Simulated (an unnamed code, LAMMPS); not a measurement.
**What do other settings change for amorphous Hg30S21Se9 (60 atoms)?**

Density of this cell: 7.30 g/cm³. The cell holds 60 atoms: 30 Hg, 21 S and 9 Se. Its edges and angles: a = 11.895 Å, b = 11.895 Å, c = 11.895 Å, α = 90.0°, β = 90.0°, γ = 90.0°. 60 atoms (30 Hg, 21 S, 9 Se) placed at random at 7.3 g/cm³, melted at 2500 K for 10 ps at fixed volume with the Stillinger-Weber II-VI potential (Zhou et al., Phys. Rev. B 88, 085309 (2013)). Quenched from 2500 K to 300 K at 3 K/ps and fixed volume, held 5 ps, then minimised at fixed cell.

Geometry: as in the input.

Reference run: Kohn-Sham DFT, PBE, PAW (set soft_2, large core), plane waves (unnamed code), cutoff 420 eV, Γ point, fermi-dirac smearing of 0.05 eV.

```
r.m.s. force component                           : 0.3541 eV/Å
pressure                                         : 0.8549 GPa
spacing of highest filled and lowest empty level : 0.0484 eV
SCF cycles                                       : 14
time                                             : 9.9 s on 4 threads of AMD EPYC 9R45, shared host
```

Variants, in no order:
A. cutoff 200 eV
B. small-core PAW
C. spin polarised
D. cutoff 600 eV

Q: Order the variants from the smallest to the largest r.m.s. change of the forces.

D, B, C, A.

```
          variant  Δ force, r.m.s. (meV/Å)  share of r.m.s. force (%)
 D. cutoff 600 eV                    0.294                     0.0831
B. small-core PAW                    0.855                      0.241
C. spin polarised                     23.1                       6.51
 A. cutoff 200 eV                     62.7                       17.7
```

[Logs are printed without paths, hosts, clocks, repeated set-up lines and the standing remarks that a program may print on its own settings, such as how far it seeks lower states.]

[Hosts, paths, dates, database ids (printed as entryN), source tags and the programs' standing remarks are cut or masked in the printed files.]
